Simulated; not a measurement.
### Dielectric function and optical constants of MoS3 (model structure)

Symmetry: Pm-3m, No. 221, cubic system. The conventional cell has a = 4.686 Å, b = 4.686 Å, c = 4.686 Å, α = 90.00°, β = 90.00°, γ = 90.00°. Nearest to Mo lie 6 S at 2.34 Å. Nearest to S lie 2 Mo at 2.34 Å. Farther neighbours and most contacts between anions are not listed.

- method: DFT, PBE, plane-wave PAW, default files, scalar-relativistic, independent-particle optical response without local fields (and 2 further levels or steps)
- program: unnamed code
- settings of one run: response mesh 9×9×9, line width 0.1 eV, carrier damping 0.05 eV, cutoff 420 eV, Fermi-Dirac occupations, smearing width 0.1 eV, geometry relaxed
- cost: 3 runs, 53 s in all on 2 threads of Arm Neoverse V2, shared host (the runs of this entry)
- notes: The structure was built from a prototype and need not be the compound’s stable phase. The program’s warnings: optics on partly filled bands. The Fermi-Dirac width of 0.1 eV acts as an electron temperature of 1200 K in the carriers’ term. In the base run ε includes the program’s bounded estimate of what the bands above those summed add. Along x the bare Drude plasma energy is 4.6 eV; Re ε first rises through zero at 0.80 eV, far lower, because interband transitions screen the carriers. Im ε is 14 there, so the loss peak at that energy is weak. The run has no spin polarisation; magnetic order or correlation, untested here, could change the spectrum.
- gap on the path: 0 eV
- main peak of the optical conductivity above 1 eV, first axis: 1.30 eV
- Drude plasma energy, first axis: 4.60 eV
- centre of weight of the strongest loss peak in the window, first axis: 19.9 eV

At this level (PBE, independent particles) MoS3 is a metal with a Drude plasma energy of 4.6 eV; it reflects 76 % at 550 nm. The cell shrank by 9.4 % in volume.

[Hosts, paths, dates, database ids (printed as entryN), source tags and the programs' standing remarks are cut or masked in the printed files.]
